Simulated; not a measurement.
## Collinear magnetic orders of GdSi2Rh2

Aim: find out whether GdSi2Rh2 carries moments, and which collinear order costs least.

Program: an electronic-structure code. Level of theory: PBEsol with U = 6 eV on Gd f; plane-wave spin-polarised DFT, collinear, default PAW files, self-consistent single point. Results are calculated unless marked as measured.

Report form: the programs' logs are mostly left out.

In doubt: couplings from runs with rigid moments are approximate, which bears on exchange couplings and what follows from them.

## 1. The structure

Symmetry: I4/mmm, No. 139, tetragonal system. The conventional cell has a = 4.054 Å, b = 4.054 Å, c = 10.013 Å, α = 90.00°, β = 90.00°, γ = 90.00°. Gd has 10 Si at 3.12 to 3.77 Å and 8 Rh at 3.22 Å nearest. Si has 4 Rh at 2.39 Å and 1 Si at 2.47 Å and 5 Gd at 3.12 to 3.77 Å nearest. Rh has 4 Si at 2.39 Å and 4 Rh at 2.87 Å and 4 Gd at 3.22 Å nearest. Farther neighbours are not listed.

As a file:

```cif
data_structure
_symmetry_space_group_name_H-M 'P 1'
_symmetry_Int_Tables_number 1
_cell_length_a 5.7691
_cell_length_b 5.7691
_cell_length_c 5.7691
_cell_angle_alpha 138.857
_cell_angle_beta 138.857
_cell_angle_gamma 59.593
_cell_volume 82.29
loop_
_atom_site_label
_atom_site_type_symbol
_atom_site_fract_x
_atom_site_fract_y
_atom_site_fract_z
_atom_site_occupancy
Gd1 Gd 0.00000 0.00000 0.00000 1
Si2 Si 0.62313 0.62313 0.00000 1
Si3 Si 0.37687 0.37687 0.00000 1
Rh4 Rh 0.75000 0.25000 0.50000 1
Rh5 Rh 0.25000 0.75000 0.50000 1
```

## 2. Start 1: ferro +

A self-consistent run from these starting moments shows which magnetic state they lead to.

All moments start parallel, the simplest order.

File input.yaml:

```yaml
crystal:
  lattice:
    - [-2.02712119, 2.02712119, 5.00636848]
    - [2.02712119, -2.02712119, 5.00636848]
    - [2.02712119, 2.02712119, -5.00636848]
  atoms:
    - { symbol: Gd, position: [0.0, 0.0, 0.0], spin: 7.0 }
    - { symbol: Si, position: [0.62313372, 0.62313372, 0.0] }
    - { symbol: Si, position: [0.37686628, 0.37686628, 0.0] }
    - { symbol: Rh, position: [0.75, 0.25, 0.5] }
    - { symbol: Rh, position: [0.25, 0.75, 0.5] }
magnetization:
  spin_polarized: true
kpoints:
  mp_grid: { grid: [12, 12, 12] }
hamiltonian:
  xc: pbesol
  hubbard: { sites: [{ species: Gd, l: f, u_eff: 6.0 }] }
scf:
  occupations: { method: fermi_dirac, width: 0.1 }
  lower_state_search: "off"
checkpoint:
  write: ground.run
  compress: false
  write_wavefunctions: false
  write_every: 100000
```

Run with:

```console
dft run input.yaml --threads 4 --pin off --max-ram 8192MiB --backend cpu --events-out ev --progress --plain --runs-dir out
```

Run time: 27 s. Hardware: 4 threads of Arm Neoverse V2, shared host; peak memory 1.1 GiB.

Site moment by atom:

```csv
atom,site moment (μB)
Gd1,7.09
Si2,-0.01
Si3,-0.01
Rh4,0.00
Rh5,0.00
```

The run ends ferromagnetic, with moments up to 7.09 μB.

## 3. Start 2: antiferro q=(1/2,1/2,1/2) +−

Wavevectors q are in fractions of the reciprocal vectors of the first cell as typed.

Opposed moments come next; the k mesh has the same density, so that energies compare.

This order needs a doubled cell of 10 atoms.

input.yaml, the sections that differ from step 2:

```yaml
crystal:
  lattice:
    - [-4.05424238, 4.05424238, 10.01273696]
    - [0.0, 0.0, 10.01273696]
    - [0.0, 4.05424238, 0.0]
  atoms:
    - { symbol: Gd, position: [0.0, 0.0, 0.0], spin: 7.0 }
    - { symbol: Gd, position: [0.5, 0.0, 0.0], spin: -7.0 }
    - { symbol: Si, position: [0.0, 0.62313372, 0.0] }
    - { symbol: Si, position: [0.5, 0.62313372, 0.0] }
    - { symbol: Si, position: [0.0, 0.37686628, 0.0] }
    - { symbol: Si, position: [0.5, 0.37686628, 0.0] }
    - { symbol: Rh, position: [0.0, 0.25, 0.5] }
    - { symbol: Rh, position: [0.5, 0.25, 0.5] }
    - { symbol: Rh, position: [0.5, 0.75, 0.5] }
    - { symbol: Rh, position: [0.0, 0.75, 0.5] }
kpoints:
  mp_grid: { grid: [6, 12, 12] }
# magnetization, hamiltonian, scf, checkpoint: as in step 2
```

Elapsed: 31 s, on 4 threads; peak memory 2.2 GiB; 2 min of CPU time.

Site moment by atom:

```csv
atom,site moment (μB)
Gd1,7.11
Gd2,-7.11
Si3,0.00
Si4,0.00
Si5,0.00
Si6,0.00
Rh7,0.00
Rh8,0.00
Rh9,0.00
Rh10,0.00
```

The run ends antiferromagnetic, with moments up to 7.11 μB, 1.88 meV an atom below the first run in free energy.

## 4. Order 3, typed as antiferro q=(0,0,1/2) +−

The density is converged from the given moments; the state reached depends on that start.

The cell is doubled to 10 atoms to hold this order.

This run holds the same structure in another cell (a 11.538 → 5.769 Å, b 10.013 → 5.769 Å, c 4.054 → 11.538 Å, α 90.0 → 138.9°, β 69.4 → 138.9°, γ 29.8 → 59.6°).

input.yaml, the sections that differ from step 3:

```yaml
crystal:
  lattice:
    - [-2.02712119, 2.02712119, 5.00636848]
    - [2.02712119, -2.02712119, 5.00636848]
    - [4.05424238, 4.05424238, -10.01273696]
  atoms:
    - { symbol: Gd, position: [0.0, 0.0, 0.0], spin: 7.0 }
    - { symbol: Gd, position: [0.0, 0.0, 0.5], spin: -7.0 }
    - { symbol: Si, position: [0.62313372, 0.62313372, 0.0] }
    - { symbol: Si, position: [0.62313372, 0.62313372, 0.5] }
    - { symbol: Si, position: [0.37686628, 0.37686628, 0.0] }
    - { symbol: Si, position: [0.37686628, 0.37686628, 0.5] }
    - { symbol: Rh, position: [0.75, 0.25, 0.25] }
    - { symbol: Rh, position: [0.75, 0.25, 0.75] }
    - { symbol: Rh, position: [0.25, 0.75, 0.25] }
    - { symbol: Rh, position: [0.25, 0.75, 0.75] }
kpoints:
  mp_grid: { grid: [12, 12, 6] }
# magnetization, hamiltonian, scf, checkpoint: as in step 3
```

The job ended after 45 s (4 threads; peak memory 3 GiB).

Site moment by atom:

```csv
atom,site moment (μB)
Gd1,7.10
Gd2,-7.10
Si3,0.00
Si4,0.00
Si5,0.00
Si6,0.00
Rh7,0.00
Rh8,0.00
Rh9,0.00
Rh10,0.00
```

The run ends antiferromagnetic, with moments up to 7.10 μB, 1.09 meV an atom below the first run in free energy.

## 5. Run 4 (antiferro q=(0,1/2,0) +−)

This order needs a doubled cell of 10 atoms.

This run holds the same structure in another cell (b 5.769 → 11.538 Å, c 11.538 → 5.769 Å).

input.yaml, the sections that differ from step 4:

```yaml
crystal:
  lattice:
    - [-2.02712119, 2.02712119, 5.00636848]
    - [4.05424238, -4.05424238, 10.01273696]
    - [2.02712119, 2.02712119, -5.00636848]
  atoms:
    - { symbol: Gd, position: [0.0, 0.0, 0.0], spin: 7.0 }
    - { symbol: Gd, position: [0.0, 0.5, 0.0], spin: -7.0 }
    - { symbol: Si, position: [0.62313372, 0.31156686, 0.0] }
    - { symbol: Si, position: [0.62313372, 0.81156686, 0.0] }
    - { symbol: Si, position: [0.37686628, 0.18843314, 0.0] }
    - { symbol: Si, position: [0.37686628, 0.68843314, 0.0] }
    - { symbol: Rh, position: [0.75, 0.125, 0.5] }
    - { symbol: Rh, position: [0.75, 0.625, 0.5] }
    - { symbol: Rh, position: [0.25, 0.375, 0.5] }
    - { symbol: Rh, position: [0.25, 0.875, 0.5] }
kpoints:
  mp_grid: { grid: [12, 6, 12] }
# magnetization, hamiltonian, scf, checkpoint: as in step 4
```

It took 71 s on 4 threads; peak memory 4.4 GiB.

The run ends antiferromagnetic, with moments up to 7.08 μB.

## 6. Energies of the orders

Lowest of the starts tried; no proof of the ground state. Ranking, by row:

```csv
typed order,final state,order kept,energy over the lowest (meV an atom),energy (meV a magnetic atom),largest moment (μB),net moment (μB a cell),atoms
"antiferro q=(1/2,1/2,1/2) +-",antiferromagnetic,yes,0,0,7.108,0,10
"antiferro q=(0,0,1/2) +-",antiferromagnetic,yes,0.791,3.957,7.1,0,10
ferro +,ferromagnetic,yes,1.879,9.397,7.086,7.213,5
"antiferro q=(0,1/2,0) +-",antiferromagnetic,yes,1.919,9.594,7.081,0,10
```

## 7. Do the couplings give these energies?

Couplings from a run on the lowest state (rigid moments), for some of the shells:

```csv
pair,distance (Å),mean J (meV),range within the shell (meV)
Gd–Gd,4.05,-0.139,0
Gd–Gd,5.73,0.426,0
Gd–Gd,5.77,-0.409,0
Gd–Gd,8.11,0.111,0
Gd–Gd,8.13,-0.0281,0
Gd–Gd,9.07,0.0178,0
Gd–Gd,9.95,0.0052,0
Gd–Gd,10.01,0.00851,0
```

With E = −Σ J e·e over ordered pairs, summed pair by pair out to 11.48 Å, the orders cost (meV a magnetic atom):

```csv
typed order,self-consistent,from the couplings
"antiferro q=(1/2,1/2,1/2) +-",0.0,0.0
"antiferro q=(0,0,1/2) +-",4.0,2.7
ferro +,9.4,7.1
"antiferro q=(0,1/2,0) +-",9.6,6.5
```

## 8. Results

| Item | Value |
| --- | --- |
| lowest state found | antiferromagnetic (typed antiferro q=(1/2,1/2,1/2) +−) |
| largest site moment in that state | 7.11 μB |
| net moment a cell in that state | 0 μB |
| next state | antiferromagnetic, 3.96 meV a magnetic atom higher |

What this shows: Of the runs that finished, the antiferromagnetic state from the start «antiferro q=(1/2,1/2,1/2) +−» lies lowest, with moments up to 7.11 μB, 4.0 meV a magnetic atom below the next, another antiferromagnetic state. The moments on Gd change by no more than 1 % between the orders, so they keep their size. The couplings rank the orders otherwise than the self-consistent runs; why was not tested. These are free energies at a smearing of 0.1 eV.

**Limits.** Only free energies at a smearing of 0.1 eV are compared; with states at the Fermi level the differences shift at zero width. Only the starts of this study were tried; further patterns, canted and longer-period orders are not in the ranking. The cell is a computed entry of a database, at its computed volume; whether it is the phase that this substance takes at low temperature was not checked, so the results belong to this structure alone. The program's own search for lower states was off in the run that this rests on. The 4f shell is half filled, so it carries no orbital moment to first order.

[Logs and program files are shortened in this print: banners, set-up blocks, solver, clock and traceback lines can be left out without a mark of their own.]

[Logs are printed without paths, hosts, clocks, repeated set-up lines and the standing remarks that a program may print on its own settings, such as how far it seeks lower states.]

[Hosts, paths, dates, database ids (printed as entryN), source tags and the programs' standing remarks are cut or masked in the printed files.]

[Where a cell is said to come from a database of computed structures, the database is the Materials Project.]
